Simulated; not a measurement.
# GdMgNi4: parallel and opposed starts, part 2 of 2

Aim: find out whether GdMgNi4 carries moments, and which collinear order costs least.

Plane-wave spin-polarised DFT; first run at PBEsol with U = 6 eV on Gd f; each input names its own settings.

So far, largest site moment (μB): step 2 (order 1, typed as ferro +++++) 7.06; step 3 (run 2 (ferri +++−−)) 7.06.

## Step 4: Order 3, typed as antiferro q=(0,1/2,1/2) +−+−−+−+−+

Level of this step: PBEsol with U = 6 eV on Gd f; plane-wave spin-polarised DFT, collinear, default PAW files, self-consistent single point.

Wavevectors q are in fractions of the reciprocal vectors of the first cell as typed.

The cell is doubled to 12 atoms to hold this order.

Input file input.yaml:

```yaml
crystal:
  lattice:
    - [0.0, 3.4814687601, 3.4814687601]
    - [6.9629375202, 0.0, 6.9629375202]
    - [6.9629375202, 3.4814687601, 3.4814687601]
  atoms:
    - { symbol: Gd, position: [0.0, 0.0, 0.0], spin: 7.0 }
    - { symbol: Gd, position: [0.0, 0.5, 0.0], spin: -7.0 }
    - { symbol: Mg, position: [0.75, 0.0, 0.75] }
    - { symbol: Mg, position: [0.75, 0.5, 0.75] }
    - { symbol: Ni, position: [0.37639294, 0.0, 0.37639294], spin: 1.0 }
    - { symbol: Ni, position: [0.37639294, 0.5, 0.37639294], spin: -1.0 }
    - { symbol: Ni, position: [0.87082117, 0.0, 0.37639294], spin: -1.0 }
    - { symbol: Ni, position: [0.87082117, 0.5, 0.37639294], spin: 1.0 }
    - { symbol: Ni, position: [0.37639294, 0.752785885, 0.87082117], spin: -1.0 }
    - { symbol: Ni, position: [0.37639294, 0.252785885, 0.87082117], spin: 1.0 }
    - { symbol: Ni, position: [0.37639294, 0.247214115, 0.37639294], spin: -1.0 }
    - { symbol: Ni, position: [0.37639294, 0.747214115, 0.37639294], spin: 1.0 }
magnetization:
  spin_polarized: true
kpoints:
  mp_grid: { grid: [8, 4, 8] }
hamiltonian:
  xc: pbesol
  hubbard:
    sites: [{ species: Gd, l: f, u_eff: 6.0 }]
    projectors: ortho-atomic
scf:
  occupations: { method: fermi_dirac, width: 0.15 }
  lower_state_search: "off"
checkpoint:
  write: ground.run
  compress: false
  write_wavefunctions: false
  write_every: 100000
```

On the command line:

```console
$ dft run input.yaml --threads 4 --pin off --max-ram 8192MiB --backend cpu --events-out ev --progress --plain --runs-dir out
```

Numbers of over 12 decimals in the logs are rounded to 6 here.

The program printed:

```text
[...]
k-point 1 ↑: bands = [... 96 lower, 15.1723, 15.2289, 15.3787, 15.7635, 15.8593, 15.8625, 16.2636, 16.3329, ... 32 higher]
  k-point 2 ↑: bands = [... 96 lower, 15.0129, 15.2471, 15.4237, 15.7635, 16.0507, 16.0569, 16.2318, 16.3194, ... 32 higher]
  k-point 85 ↓: bands = [... 96 lower, 15.0443, 15.3105, 15.3399, 15.3443, 15.3553, 16.4872, 16.4890, 16.7949, ... 32 higher]
Occupation matrices written to <dir>
[key lines of the parts left out:]
SCF converged after 24 iterations (22 of them on 134 bands)
Magnetization: 0.0000 μB (100.0000 up, 100.0000 down)
Free energy (F): -68724.222092 eV
Fermi energy:    15.640854 eV
```

Wall time 3.7 min (4 threads of Arm Neoverse V1, shared host); peak memory 2.9 GiB; 15 min of CPU time.

Site moment by atom:

| atom | site moment (μB) |
| --- | --- |
| Gd1 | 7.05 |
| Gd2 | -7.05 |
| Mg3 | 0.00 |
| Mg4 | 0.00 |
| Ni5 | 0.01 |
| Ni6 | -0.01 |
| Ni7 | 0.01 |
| Ni8 | -0.01 |
| Ni9 | 0.01 |
| Ni10 | -0.01 |
| Ni11 | 0.01 |
| Ni12 | -0.01 |

The run ends antiferromagnetic, with moments up to 7.05 μB; some typed moments fell under 0.15 μB, 0.461 meV an atom above the first run in free energy.

## Step 5: Run 4 (antiferro q=(1/2,1/2,1/2) +−+−−+−+−+)

A self-consistent run from these starting moments shows which magnetic state they lead to.

This order needs a doubled cell of 12 atoms.

This run holds the same structure in another cell (a 4.924 → 9.847 Å, b 9.847 → 8.528 Å, α 30.0 → 33.6°, β 54.7 → 30.0°, γ 60.0 → 30.0°).

input.yaml, the sections that differ from step 4:

```yaml
crystal:
  lattice:
    - [0.0, 6.9629375202, 6.9629375202]
    - [3.4814687601, 3.4814687601, 6.9629375202]
    - [3.4814687601, 6.9629375202, 3.4814687601]
  atoms:
    - { symbol: Gd, position: [0.0, 0.0, 0.0], spin: 7.0 }
    - { symbol: Gd, position: [0.5, 0.0, 0.0], spin: -7.0 }
    - { symbol: Mg, position: [0.625, 0.75, 0.75] }
    - { symbol: Mg, position: [0.125, 0.75, 0.75] }
    - { symbol: Ni, position: [0.81180353, 0.37639294, 0.37639294], spin: 1.0 }
    - { symbol: Ni, position: [0.31180353, 0.37639294, 0.37639294], spin: -1.0 }
    - { symbol: Ni, position: [0.059017645, 0.37639294, 0.37639294], spin: -1.0 }
    - { symbol: Ni, position: [0.559017645, 0.37639294, 0.37639294], spin: 1.0 }
    - { symbol: Ni, position: [0.564589415, 0.37639294, 0.87082117], spin: -1.0 }
    - { symbol: Ni, position: [0.064589415, 0.37639294, 0.87082117], spin: 1.0 }
    - { symbol: Ni, position: [0.564589415, 0.87082117, 0.37639294], spin: -1.0 }
    - { symbol: Ni, position: [0.064589415, 0.87082117, 0.37639294], spin: 1.0 }
kpoints:
  mp_grid: { grid: [4, 8, 8] }
# magnetization, hamiltonian, scf, checkpoint: as in step 4
```

The program printed:

```text
[...]
Crystal: 12 atoms, lattice volume = 168.790 Å³
Basis set: ecut = 420 eV, 3315 PW (Γ), FFT grids on a1−a3, a2−a3, a3
Bands: 134, of which v1, the nominal top of the filled ones, is band 100 counted from 1 (99 counted from 0)
Symmetry: 6 space group operations
[...]
k-points: 35 of 256 (time reversal used)
[...]
k-point 1 ↑: bands = [... 96 lower, 15.2327, 15.5826, 15.7631, 15.7993, 15.8553, 15.8588, 16.2854, 16.6135, ... 32 higher]
  k-point 2 ↑: bands = [... 96 lower, 15.0128, 15.2467, 15.4229, 15.7630, 16.0337, 16.0514, 16.2518, 16.3301, ... 32 higher]
  k-point 34 ↓: bands = [... 96 lower, 15.0198, 15.7510, 15.7753, 16.0144, 16.0144, 16.0853, 16.0853, 16.2193, ... 32 higher]
Occupation matrices written to <dir>
[key lines of the parts left out:]
SCF converged after 23 iterations (20 of them on 134 bands)
Magnetization: 0.0000 μB (100.0000 up, 100.0000 down)
Free energy (F): -68724.225998 eV
Fermi energy:    15.640338 eV
```

Run time: 79 s. Hardware: 4 threads; peak memory 1.6 GiB.

The run ends antiferromagnetic, with moments up to 7.05 μB; some typed moments fell under 0.15 μB, 0.136 meV an atom above the first run in free energy.

## Step 6: Run 5 (antiferro q=(0,0,1/2) +−+−−++−−+)

A self-consistent run from these starting moments shows which magnetic state they lead to.

The cell is doubled to 12 atoms to hold this order.

This run holds the same structure in another cell (a 9.847 → 4.924 Å, b 8.528 → 4.924 Å, c 8.528 → 9.847 Å, α 33.6 → 60.0°, β 30.0 → 60.0°, γ 30.0 → 60.0°).

input.yaml, the sections that differ from step 5:

```yaml
crystal:
  lattice:
    - [0.0, 3.4814687601, 3.4814687601]
    - [3.4814687601, 0.0, 3.4814687601]
    - [6.9629375202, 6.9629375202, 0.0]
  atoms:
    - { symbol: Gd, position: [0.0, 0.0, 0.0], spin: 7.0 }
    - { symbol: Gd, position: [0.0, 0.0, 0.5], spin: -7.0 }
    - { symbol: Mg, position: [0.75, 0.75, 0.375] }
    - { symbol: Mg, position: [0.75, 0.75, 0.875] }
    - { symbol: Ni, position: [0.37639294, 0.37639294, 0.18819647], spin: 1.0 }
    - { symbol: Ni, position: [0.37639294, 0.37639294, 0.68819647], spin: -1.0 }
    - { symbol: Ni, position: [0.87082117, 0.37639294, 0.18819647], spin: -1.0 }
    - { symbol: Ni, position: [0.87082117, 0.37639294, 0.68819647], spin: 1.0 }
    - { symbol: Ni, position: [0.37639294, 0.37639294, 0.435410585], spin: 1.0 }
    - { symbol: Ni, position: [0.37639294, 0.37639294, 0.935410585], spin: -1.0 }
    - { symbol: Ni, position: [0.37639294, 0.87082117, 0.18819647], spin: -1.0 }
    - { symbol: Ni, position: [0.37639294, 0.87082117, 0.68819647], spin: 1.0 }
kpoints:
  mp_grid: { grid: [8, 8, 4] }
# magnetization, hamiltonian, scf, checkpoint: as in step 5
```

The program printed:

```text
[...]
Crystal: 12 atoms, lattice volume = 168.790 Å³
Basis set: ecut = 420 eV, 3315 PW (Γ)
Bands: 134, of which v1, the nominal top of the filled ones, is band 100 counted from 1 (99 counted from 0)
Symmetry: 2 space group operations
[...]
k-points: 78 of 256 (time reversal used)
[...]
Starting moments: Σ|m| = 22 μB on 10 of 12 sites
[...]
k-point 1 ↑: bands = [... 96 lower, 15.2304, 15.7509, 15.7754, 15.8569, 15.8569, 16.2522, 16.3548, 16.3548, ... 32 higher]
  k-point 2 ↑: bands = [... 96 lower, 15.0198, 15.7509, 15.7754, 16.0144, 16.0144, 16.0853, 16.0853, 16.2193, ... 32 higher]
  k-point 77 ↓: bands = [... 96 lower, 14.9043, 15.2376, 15.2551, 15.4113, 15.4348, 16.1989, 16.3061, 16.8248, ... 32 higher]
Occupation matrices written to <dir>
[key lines of the parts left out:]
SCF converged after 27 iterations (25 of them on 134 bands)
Magnetization: 0.0000 μB (100.0000 up, 100.0000 down)
Free energy (F): -68724.226006 eV
Fermi energy:    15.640352 eV
```

Elapsed: 3.2 min, on 4 threads; peak memory 2.7 GiB.

The run ends antiferromagnetic, with moments up to 7.05 μB; some typed moments fell under 0.15 μB, 0.135 meV an atom above the first run in free energy.

## Step 7: Run 6 (antiferro q=(0,1/2,1/2) +−+−+−−+−+)

The cell is doubled to 12 atoms to hold this order.

input.yaml, the sections that differ from step 6:

```yaml
crystal:
  lattice:
    - [0.0, 3.4814687601, 3.4814687601]
    - [6.9629375202, 0.0, 6.9629375202]
    - [6.9629375202, 3.4814687601, 3.4814687601]
  atoms:
    - { symbol: Gd, position: [0.0, 0.0, 0.0], spin: 7.0 }
    - { symbol: Gd, position: [0.0, 0.5, 0.0], spin: -7.0 }
    - { symbol: Mg, position: [0.75, 0.0, 0.75] }
    - { symbol: Mg, position: [0.75, 0.5, 0.75] }
    - { symbol: Ni, position: [0.37639294, 0.0, 0.37639294], spin: 1.0 }
    - { symbol: Ni, position: [0.37639294, 0.5, 0.37639294], spin: -1.0 }
    - { symbol: Ni, position: [0.87082117, 0.0, 0.37639294], spin: 1.0 }
    - { symbol: Ni, position: [0.87082117, 0.5, 0.37639294], spin: -1.0 }
    - { symbol: Ni, position: [0.37639294, 0.752785885, 0.87082117], spin: -1.0 }
    - { symbol: Ni, position: [0.37639294, 0.252785885, 0.87082117], spin: 1.0 }
    - { symbol: Ni, position: [0.37639294, 0.247214115, 0.37639294], spin: -1.0 }
    - { symbol: Ni, position: [0.37639294, 0.747214115, 0.37639294], spin: 1.0 }
kpoints:
  mp_grid: { grid: [8, 4, 8] }
# magnetization, hamiltonian, scf, checkpoint: as in step 6
```

The program printed:

```text
[...]
Crystal: 12 atoms, lattice volume = 168.790 Å³
Basis set: ecut = 420 eV, 3299 PW (Γ), FFT grids on a1, a2−a3, −a1+a3
Bands: 134, of which v1, the nominal top of the filled ones, is band 100 counted from 1 (99 counted from 0)
Symmetry: 4 space group operations
[...]
k-points: 63 of 256 (time reversal used)
[...]
k-point 1 ↑: bands = [... 96 lower, 15.1723, 15.2289, 15.3787, 15.7635, 15.8593, 15.8625, 16.2636, 16.3329, ... 32 higher]
  k-point 2 ↑: bands = [... 96 lower, 15.0129, 15.2471, 15.4237, 15.7635, 16.0507, 16.0569, 16.2318, 16.3194, ... 32 higher]
  k-point 62 ↓: bands = [... 96 lower, 15.0443, 15.3105, 15.3399, 15.3443, 15.3553, 16.4872, 16.4890, 16.7949, ... 32 higher]
Occupation matrices written to <dir>
[key lines of the parts left out:]
SCF converged after 21 iterations (19 of them on 134 bands)
Magnetization: 0.0000 μB (100.0000 up, 100.0000 down)
Free energy (F): -68724.222092 eV
Fermi energy:    15.640851 eV
```

Elapsed: 2.4 min, on 4 threads; peak memory 2.3 GiB; 9.4 min of CPU time.

The run ends antiferromagnetic, with moments up to 7.05 μB; some typed moments fell under 0.15 μB, 0.461 meV an atom above the first run in free energy.

## Step 8: Energies of the orders

Lowest of the starts tried; no proof of the ground state; magnetic atoms are those with over 0.25 μB in the lowest state with moments; «order kept» is no where a typed moment turned over or fell under 0.15 μB. Ranking, by row:

| typed order | final state | order kept | energy over the lowest (meV an atom) | energy (meV a magnetic atom) | largest moment (μB) | net moment (μB a cell) | atoms |
| --- | --- | --- | --- | --- | --- | --- | --- |
| ferro +++++ | ferromagnetic | no | 0 | 0 | 7.056 | 6.914 | 6 |
| ferri +++-- | ferromagnetic | no | 0 | 0 | 7.056 | 6.914 | 6 |
| antiferro q=(0,0,1/2) +-+--++--+ | antiferromagnetic | no | 0.135 | 0.81 | 7.05 | 0 | 12 |
| antiferro q=(1/2,1/2,1/2) +-+--+-+-+ | antiferromagnetic | no | 0.136 | 0.814 | 7.05 | 0 | 12 |
| antiferro q=(0,1/2,1/2) +-+-+--+-+ | antiferromagnetic | no | 0.461 | 2.767 | 7.045 | 0 | 12 |
| antiferro q=(0,1/2,1/2) +-+--+-+-+ | antiferromagnetic | no | 0.461 | 2.767 | 7.045 | 0 | 12 |

## Step 9: Outcome

| Quantity | Value |
| --- | --- |
| lowest state found | ferromagnetic (typed ferro +++++) |
| largest site moment in that state | 7.06 μB |
| net moment a cell in that state | 6.91 μB |
| next state | antiferromagnetic, 0.810 meV a magnetic atom higher |

**Reading.** Of the runs that finished, the ferromagnetic state from the start «ferro +++++» lies lowest, with moments up to 7.06 μB, 0.81 meV a magnetic atom below the next, an antiferromagnetic state. The two lowest states lie so close that the mesh, the functional or spin–orbit coupling could swap them. These are free energies at a smearing of 0.15 eV; extrapolated to zero width the step to the next state is 1.36 meV a magnetic atom.

What this leaves open: Only free energies at a smearing of 0.15 eV are compared; with states at the Fermi level the differences shift at zero width. Only 3 distinct collinear end states were compared; further patterns, canted and longer-period orders are not in the ranking. The cell is a computed entry of a database, at its computed volume; whether it is the phase that this substance takes at low temperature was not checked, so the results belong to this structure alone. The program's own search for lower states was off in the run that this rests on. The 4f shell is half filled, so it carries no orbital moment to first order.

[Logs and program files are shortened in this print: banners, set-up blocks, solver, clock and traceback lines can be left out without a mark of their own.]

[Logs are printed without paths, hosts, clocks, repeated set-up lines and the standing remarks that a program may print on its own settings, such as how far it seeks lower states.]

[Hosts, paths, dates, database ids (printed as entryN), source tags and the programs' standing remarks are cut or masked in the printed files.]

[Where a cell is said to come from a database of computed structures, the database is the Materials Project.]
